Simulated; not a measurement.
**Charge state −1 of Be_Sr in SrO (Fm-3m)**

Aim: the structure, spin and electronic states of Be_Sr in SrO (Fm-3m) with charge −1. The model is a cell of 54 host atoms with 1 Sr taken out and 1 Be put in.

Method: plane-wave PAW DFT, r2SCAN and PBEsol; relaxation and single points of a defect supercell at fixed charge in a uniform background.

Most raw output is cut from this account.

## Step 1: Set-up

The cell holds 54 atoms: 26 Sr, 27 O and 1 Be. Cell: a = 10.947 Å, b = 10.947 Å, c = 10.947 Å, α = 60.0°, β = 60.0°, γ = 60.0°. It derives from SrO (space group Fm-3m). Nearest the centre at fractional (0.500, 0.500, 0.500): Be27 at 0.00 Å, O30 at 2.58 Å, O36 at 2.58 Å, O52 at 2.58 Å, O48 at 2.58 Å, O46 at 2.58 Å, O34 at 2.58 Å, Sr11 at 3.65 Å. The cell carries charge −1.

Structure file:

```xyz
54
Lattice="0.0000 7.7404 7.7404 7.7404 0.0000 7.7404 7.7404 7.7404 0.0000" Properties=species:S:1:pos:R:3 pbc="T T T"
Sr    2.5801    2.5801    2.5801
O     0.0000    0.0000    0.0000
Sr    5.1603    5.1603    2.5801
O     2.5801    2.5801    0.0000
Sr    7.7404    7.7404    2.5801
O     5.1603    5.1603    0.0000
Sr    5.1603    2.5801    5.1603
O     2.5801    0.0000    2.5801
Sr    7.7404    5.1603    5.1603
O     5.1603    2.5801    2.5801
Sr   10.3205    7.7404    5.1603
O     7.7404    5.1603    2.5801
Sr    7.7404    2.5801    7.7404
O     5.1603    0.0000    5.1603
Sr   10.3205    5.1603    7.7404
O     7.7404    2.5801    5.1603
Sr   12.9007    7.7404    7.7404
O    10.3205    5.1603    5.1603
Sr    2.5801    5.1603    5.1603
O     0.0000    2.5801    2.5801
Sr    5.1603    7.7404    5.1603
O     2.5801    5.1603    2.5801
Sr    7.7404   10.3205    5.1603
O     5.1603    7.7404    2.5801
Sr    5.1603    5.1603    7.7404
O     2.5801    2.5801    5.1603
Be    7.7404    7.7404    7.7404
O     5.1603    5.1603    5.1603
Sr   10.3205   10.3205    7.7404
O     7.7404    7.7404    5.1603
Sr    7.7404    5.1603   10.3205
O     5.1603    2.5801    7.7404
Sr   10.3205    7.7404   10.3205
O     7.7404    5.1603    7.7404
Sr   12.9007   10.3205   10.3205
O    10.3205    7.7404    7.7404
Sr    2.5801    7.7404    7.7404
O     0.0000    5.1603    5.1603
Sr    5.1603   10.3205    7.7404
O     2.5801    7.7404    5.1603
Sr    7.7404   12.9007    7.7404
O     5.1603   10.3205    5.1603
Sr    5.1603    7.7404   10.3205
O     2.5801    5.1603    7.7404
Sr    7.7404   10.3205   10.3205
O     5.1603    7.7404    7.7404
Sr   10.3205   12.9007   10.3205
O     7.7404   10.3205    7.7404
Sr    7.7404    7.7404   12.9007
O     5.1603    5.1603   10.3205
Sr   10.3205   10.3205   12.9007
O     7.7404    7.7404   10.3205
Sr   12.9007   12.9007   12.9007
O    10.3205   10.3205   10.3205
```

Known beforehand: the electronic dielectric constant, 3.86, and the static one, 21.43, computed on the host (DFPT, PBEsol, on the r2SCAN cell), and a cell off the functional's own equilibrium shifts the ionic part.

The cell's shortest repeat is 10.9 Å.

The total moment is held at 1 μB.

## Step 2: Relaxation, r2SCAN

Each atom starts 0.05 Å or so off its site in a random direction: a symmetric start keeps its symmetry, and would miss off-centre moves and Jahn–Teller distortions. Forces are taken at one point at (¼, ¼, ¼). The cell holds 1 electron more than the neutral one, with a uniform background that keeps it neutral on the whole. The electron count is odd, so at least one spin is unpaired; this run locks the moment at 1 μB.

qm1_M1.relax/input.yaml reads:

```yaml
crystal:
  lattice:
    - [0.0, 2.58013597, 2.58013597]
    - [2.58013597, 0.0, 2.58013597]
    - [2.58013597, 2.58013597, 0.0]
  atoms:
    - { symbol: Sr, position: [0.5, 0.5, 0.5] }
    - { symbol: O, position: [0.0, 0.0, 0.0] }
  supercell: [3, 3, 3]
  defects: [{ substitution: { at: 26, symbol: Be } }]
total_charge: -1
basis:
  ecutwfc: 500
  xc_grid: 2
hamiltonian:
  xc: r2scan
  pseudopotentials: { kind: paw, paw: { folder: soft_1 } }
kpoints:
  mp_grid: { grid: [1, 1, 1], shift: [0.25, 0.25, 0.25] }
magnetization:
  spin_polarized: true
  initial_magnetization: 1
  spin_locking: { lock_magnetization: hard }
scf:
  occupations: { method: fixed }
  max_iter: 80
output:
  forces: true
  charged_corrections: { epsilon: 3.86, static_epsilon: 21.43 }
relax:
  f_tol: 0.02
  max_steps: 80
  random_displacement: { amplitude: 0.05, seed: 9895 }
checkpoint:
  write: "../qm1_M1.relax.run"
  compress: false
  write_wavefunctions: true
  write_every: 100000
```

Launch:

```bash
> dft run input.yaml --threads 4 --pin off --max-ram 15073MiB --backend cpu --events-out ev --progress --plain --runs-dir out
```

Elapsed: 11 min, on 4 threads of Arm Neoverse V1, shared host; peak memory 3.8 GiB; 43 min of CPU time.

Relaxation path:

| step | energy less that of the first step (eV) | largest force component (eV/Å) |
| --- | --- | --- |
| 1 | 0.0000 | 1.1292 |
| 2 | 0.1241 | 1.5551 |
| 3 | -0.8839 | 0.2706 |
| 4 | -0.9779 | 0.3124 |
| 5 | -1.1495 | 0.6821 |
| 6 | -1.4724 | 1.1367 |
| 7 | -1.9603 | 1.4729 |
| 8 | -2.5822 | 1.2912 |
| 9 | -2.9863 | 0.8721 |
| 10 | -3.0211 | 0.5470 |
| 11 | -3.0226 | 0.3618 |
| 12 | -3.0861 | 0.0680 |
| 13 | -3.0892 | 0.0261 |
| 14 | -3.0895 | 0.0018 |

Relaxation step 2 was tried and not accepted.

The atoms that moved most (Å, from the sites as typed, ahead of the random displacement, the mean shift of all atoms taken out):

| atom | dx | dy | dz | length |
| --- | --- | --- | --- | --- |
| Be27 | 0.000 | -0.681 | -0.681 | 0.963 |
| O34 | 0.002 | 0.381 | -0.219 | 0.440 |
| O30 | 0.002 | -0.219 | 0.381 | 0.440 |
| O48 | 0.001 | 0.319 | 0.003 | 0.319 |
| O52 | 0.001 | 0.003 | 0.319 | 0.319 |
| O46 | -0.281 | -0.002 | -0.002 | 0.281 |
| O36 | 0.274 | -0.004 | -0.004 | 0.275 |
| O2 | -0.001 | 0.122 | 0.122 | 0.172 |

The largest force component ends at 0.0018 eV/Å, within the tolerance of 0.02 eV/Å. The energy fell by 3.09 eV, counted from the randomly displaced start.

Neighbours of Be27 at the end:

| atom | distance (Å) |
| --- | --- |
| O34 | 1.587 |
| O30 | 1.587 |
| Sr9 | 2.855 |
| O36 | 3.011 |
| O46 | 3.018 |
| Sr21 | 3.264 |
| Sr25 | 3.264 |
| Sr11 | 3.264 |
| Sr15 | 3.265 |

## Step 3: Levels and charges at this geometry

The relaxed structure is kept and the sampling changed to a 2×2×2 shifted mesh. This run also reports how far each state near the gap is spread, and the spin density at the nuclei.

The sampling is now a 2×2×2 shifted mesh.

qm1_M1.point/input.yaml reads:

```yaml
crystal:
  checkpoint: "../qm1_M1.relax.run"
  host: checkpoint
total_charge: -1
basis:
  ecutwfc: 500
  xc_grid: 2
hamiltonian:
  xc: r2scan
  pseudopotentials: { kind: paw, paw: { folder: soft_1 } }
kpoints:
  mp_grid: { grid: [2, 2, 2], shift: [0.5, 0.5, 0.5] }
magnetization:
  spin_polarized: true
  initial_magnetization: 1
  spin_locking: { lock_magnetization: hard }
scf:
  occupations: { method: fermi_dirac, width: 0.01 }
  max_iter: 80
output:
  forces: true
  eigenvalues: true
  charged_corrections:
    epsilon: 3.86
    static_epsilon: 21.43
    defect_position: [0.5, 0.5, 0.5]
  eigenstates: { localisation: true }
  populations: true
  efg: {}
  band_densities: [{ bands: [v1, v1] }, { bands: [c1, c1] }]
  write_density: true
  write_potential: true
  volumetric_format: npy
  elf: true
checkpoint:
  read: "../qm1_M1.relax.run"
  write: "../qm1_M1.point.run"
  compress: false
  write_wavefunctions: false
  write_every: 100000
```

Elapsed: 6.7 min, on 4 threads; peak memory 6.4 GiB.

Under r2SCAN at a 2×2×2 shifted mesh the largest force component on this structure is 0.13 eV/Å, so it isn't at rest in these settings.

From eigenstates.tsv, first k-point; energies on the run's zero. The participation number counts the atoms that a state is spread over, of 54; bands count from 0.

| spin | band | energy (eV) | occupation | participation | largest share on | share |
| --- | --- | --- | --- | --- | --- | --- |
| down | 206 | 7.065 | 1.00 | 15.1 | O52 | 0.15 |
| down | 207 | 7.110 | 1.00 | 9.9 | O36 | 0.20 |
| down | 208 | 7.154 | 1.00 | 12.4 | O36 | 0.17 |
| down | 209 | 7.178 | 1.00 | 8.0 | O46 | 0.22 |
| down | 210 | 7.276 | 1.00 | 4.5 | O48 | 0.33 |
| down | 211 | 7.370 | 1.00 | 6.3 | O46 | 0.26 |
| down | 212 | 11.554 | 0.00 | 46.7 | Sr53 | 0.03 |
| down | 213 | 11.570 | 0.00 | 47.5 | Sr5 | 0.03 |
| down | 214 | 11.593 | 0.00 | 45.6 | Sr23 | 0.04 |
| down | 215 | 11.864 | 0.00 | 44.5 | Be27 | 0.07 |
| down | 216 | 12.020 | 0.00 | 45.2 | Sr5 | 0.05 |
| up | 207 | 7.080 | 1.00 | 13.0 | O36 | 0.18 |
| up | 208 | 7.115 | 1.00 | 9.2 | O46 | 0.21 |
| up | 209 | 7.129 | 1.00 | 14.8 | O36 | 0.13 |
| up | 210 | 7.213 | 1.00 | 6.9 | O48 | 0.26 |
| up | 211 | 7.303 | 1.00 | 7.2 | O46 | 0.23 |
| up | 212 | 10.969 | 1.00 | 5.4 | Be27 | 0.40 |
| up | 213 | 11.552 | 0.00 | 46.9 | Sr53 | 0.03 |
| up | 214 | 11.567 | 0.00 | 47.6 | Sr5 | 0.03 |
| up | 215 | 11.589 | 0.00 | 45.7 | Sr23 | 0.04 |
| up | 216 | 11.989 | 0.00 | 44.3 | Sr5 | 0.05 |
| up | 217 | 12.047 | 0.00 | 45.5 | Sr5 | 0.04 |

Under r2SCAN at the first k-point of a 2×2×2 shifted mesh, the highest filled state is spin up, spread over 5 of 54 atoms, and the lowest empty one, 0.58 eV above it, is spin up, spread over 47 of 54 atoms.

Valence electrons by atom (Löwdin), nearest atoms first, with the excess over far atoms of the same element, which can also hold differences between inequivalent host sites (the log counts sites from 0):

| atom | distance from the centre (Å) | electrons | excess |
| --- | --- | --- | --- |
| Be27 | 0.97 | 0.770 | - |
| O34 | 2.21 | 7.394 | 0.015 |
| O30 | 2.22 | 7.394 | 0.016 |
| O36 | 2.85 | 7.380 | 0.002 |
| O46 | 2.86 | 7.380 | 0.002 |
| O52 | 2.89 | 7.387 | 0.008 |
| O48 | 2.90 | 7.387 | 0.008 |
| Sr45 | 3.48 | 8.348 | 0.014 |

The largest moments in the atoms' spheres: Be27 0.06, O46 0.03, O48 0.03, O52 0.03, O36 0.03, O30 0.02 μB.

Contact couplings A = (2/3) μ0 ge μB gN μN ρs / (2S h), for each element's most abundant magnetic isotope:

| atom | isotope | distance from the centre (Å) | contact spin density (e/Å³) | A (MHz) |
| --- | --- | --- | --- | --- |
| Be27 | 9Be | 0.97 | 1.18 | -109.5 |
| O30 | 17O | 2.22 | 0.856 | -76.9 |
| O34 | 17O | 2.21 | 0.856 | -76.9 |
| O46 | 17O | 2.86 | 0.468 | -42.1 |
| O36 | 17O | 2.85 | 0.461 | -41.4 |
| O48 | 17O | 2.90 | 0.359 | -32.2 |
| O52 | 17O | 2.89 | 0.359 | -32.2 |
| Sr9 | 87Sr | 3.82 | 0.736 | -21.2 |
| Sr21 | 87Sr | 3.64 | 0.313 | -9.0 |
| Sr25 | 87Sr | 3.64 | 0.312 | -9.0 |

Spin density in the ac plane at fractional y = 0.500, through the centre, with atoms of Sr and Be within 0.45 Å of it.

Values in e/Å³, 13 rows by 16 columns, each cell a mean:
```
0.00 0.00 0.00 0.00 0.00 0.00 0.00 0.00 0.00 0.00 0.00 0.00 0.00 0.00 0.00 0.00
0.00 0.00 0.00 0.00 0.00 0.00 0.00 0.00 0.00 0.00 0.00 0.00 0.00 0.00 0.00 0.00
0.00 0.00 0.00 0.00 0.00 0.00 0.00 0.00 0.00 0.00 0.00 0.00 0.00 0.00 0.00 0.00
0.00 0.00 0.00 0.00 0.00 0.00 0.00 0.00 0.00 0.00 0.00 0.00 0.00 0.00 0.00 0.00
0.00 0.00 0.00 0.00 0.00 0.01 0.02 0.02 0.01 0.00 0.00 0.00 0.00 0.00 0.00 0.00
0.00 0.00 0.00 0.00 0.00 0.00 0.04 0.09 0.05 0.02 0.00 0.00 0.00 0.00 0.00 0.00
0.00 0.00 0.00 0.00 0.00 0.00 0.02 0.12 0.11 0.04 0.01 0.00 0.00 0.00 0.00 0.00
0.00 0.00 0.00 0.00 0.00 0.00 0.00 0.03 0.07 0.04 0.02 0.00 0.00 0.00 0.00 0.00
0.00 0.00 0.00 0.00 0.00 0.00 0.00 0.00 0.01 0.02 0.01 0.00 0.00 0.00 0.00 0.00
0.00 0.00 0.00 0.00 0.00 0.00 0.00 0.00 0.00 0.00 0.00 0.00 0.00 0.00 0.00 0.00
0.00 0.00 0.00 0.00 0.00 0.00 0.00 0.00 0.00 0.00 0.00 0.00 0.00 0.00 0.00 0.00
0.00 0.00 0.00 0.00 0.00 0.00 0.00 0.00 0.00 0.00 0.00 0.00 0.00 0.00 0.00 0.00
0.00 0.00 0.00 0.00 0.00 0.00 0.00 0.00 0.00 0.00 0.00 0.00 0.00 0.00 0.00 0.00
```
Columns run along a (10.9 Å), rows up along c (10.9 Å). Atoms in or near the plane, at fractional coordinates: Sr at (0.17, 0.16), Sr at (0.15, 0.50), Sr at (0.17, 0.83), Sr at (0.50, 0.17), Be at (0.41, 0.50), Sr at (0.50, 0.82), Sr at (0.82, 0.18), Sr at (0.82, 0.50), Sr at (0.83, 0.84).

Electrostatic potential energy in the ac plane at fractional y = 0.500, through the centre, with atoms of Sr and Be within 0.45 Å of it. With pseudopotentials it is smooth inside the atoms' cores, unlike the true potential.

Ten even steps from '_' (-143 eV) to '@' (13 eV), each cell a mean:
```
@@@@@@@@@@@@@@@@@@@@@@@@@@@@@@@@@@@@@@@@@@@@@@@@@@@@@@@@@@@@@@
@@@@@@%%%%%%@@@@@@@@@@@@@@@@%%@@@@@@@@@@@@@@@@%%%%%%@@@@@@@@@@
@@@@%%**--==##@@@@@@@@@@@@##++++##@@@@@@@@@@@@##==--++%%@@@@@@
@@@@%%**____::##@@@@@@@@@@**..__::**@@@@@@@@@@##--____==%%@@@@
@@@@@@%%==....++%%@@@@@@@@%%==____--%%@@@@@@@@@@##::__::##@@@@
@@@@@@@@%%##**##%%@@@@@@@@@@%%**==++%%@@@@@@@@@@@@%%****%%@@@@
@@@@@@@@@@@@@@@@@@@@@@@@@@@@@@@@%%%%@@@@@@@@@@@@@@@@@@@@@@@@@@
@@@@@@@@@@@@@@@@@@@@@@@@@@@@@@@@@@@@@@@@@@@@@@@@@@@@@@@@@@@@@@
@@@@@@@@@@@@@@@@@@@@@@@@@@@@@@@@@@@@@@@@@@@@@@@@@@@@@@@@@@@@@@
@@@@%%%%%%@@@@@@@@@@@@@@@@@@@@@@@@@@@@@@@@@@@@%%%%%%@@@@@@@@@@
@@@@##==--**%%@@@@@@@@%%%%%%@@@@@@@@@@@@@@@@%%**--==##@@@@@@@@
@@@@##::____++%%@@@@@@%%####%%@@@@@@@@@@@@@@@@**..__..**@@@@@@
@@@@@@**::__--##@@@@@@@@%%##%%@@@@@@@@@@@@@@@@%%++..__==%%@@@@
@@@@@@@@%%****%%@@@@@@@@@@%%%%@@@@@@@@@@@@@@@@@@%%##**##%%@@@@
@@@@@@@@@@@@@@@@@@@@@@@@@@@@@@@@@@@@@@@@@@@@@@@@@@@@@@@@@@@@@@
@@@@@@@@@@@@@@@@@@@@@@@@@@@@@@@@@@@@@@@@@@@@@@@@@@@@@@@@@@@@@@
@@@@@@@@@@@@@@@@@@@@@@@@@@@@@@@@@@@@@@@@@@@@@@@@@@@@@@@@@@@@@@
@@@@@@%%%%@@@@@@@@@@@@@@@@%%%%%%@@@@@@@@@@@@@@%%##%%@@@@@@@@@@
@@@@%%**--++##@@@@@@@@@@@@##==--**%%@@@@@@@@@@**::::++%%@@@@@@
@@@@%%++____::##@@@@@@@@@@##::__..++%%@@@@@@@@##::____++%%@@@@
@@@@@@%%--__..++%%@@@@@@@@%%**::__--%%@@@@@@@@@@##--..==##@@@@
@@@@@@@@%%****##%%@@@@@@@@@@@@##****%%@@@@@@@@@@@@%%####%%@@@@
@@@@@@@@@@@@@@@@@@@@@@@@@@@@@@@@@@@@@@@@@@@@@@@@@@@@@@@@@@@@@@
@@@@@@@@@@@@@@@@@@@@@@@@@@@@@@@@@@@@@@@@@@@@@@@@@@@@@@@@@@@@@@
```
Columns run along a (10.9 Å; values clipped at the 3rd and 97th percentile), rows up along c (10.9 Å). Atoms in or near the plane, at fractional coordinates: Sr at (0.17, 0.16), Sr at (0.15, 0.50), Sr at (0.17, 0.83), Sr at (0.50, 0.17), Be at (0.41, 0.50), Sr at (0.50, 0.82), Sr at (0.82, 0.18), Sr at (0.82, 0.50), Sr at (0.83, 0.84).

[end of part 1 of 2]

[Logs are printed without paths, hosts, clocks, repeated set-up lines and the standing remarks that a program may print on its own settings, such as how far it seeks lower states.]

[Hosts, paths, dates, database ids (printed as entryN), source tags and the programs' standing remarks are cut or masked in the printed files.]

[A defect's name tells the site on which it was built; relaxed atoms can leave that site.]

[For some hosts the program warned that the k-mesh of the response run may be too coarse for force constants and the static dielectric constant; such warnings are not shown here.]
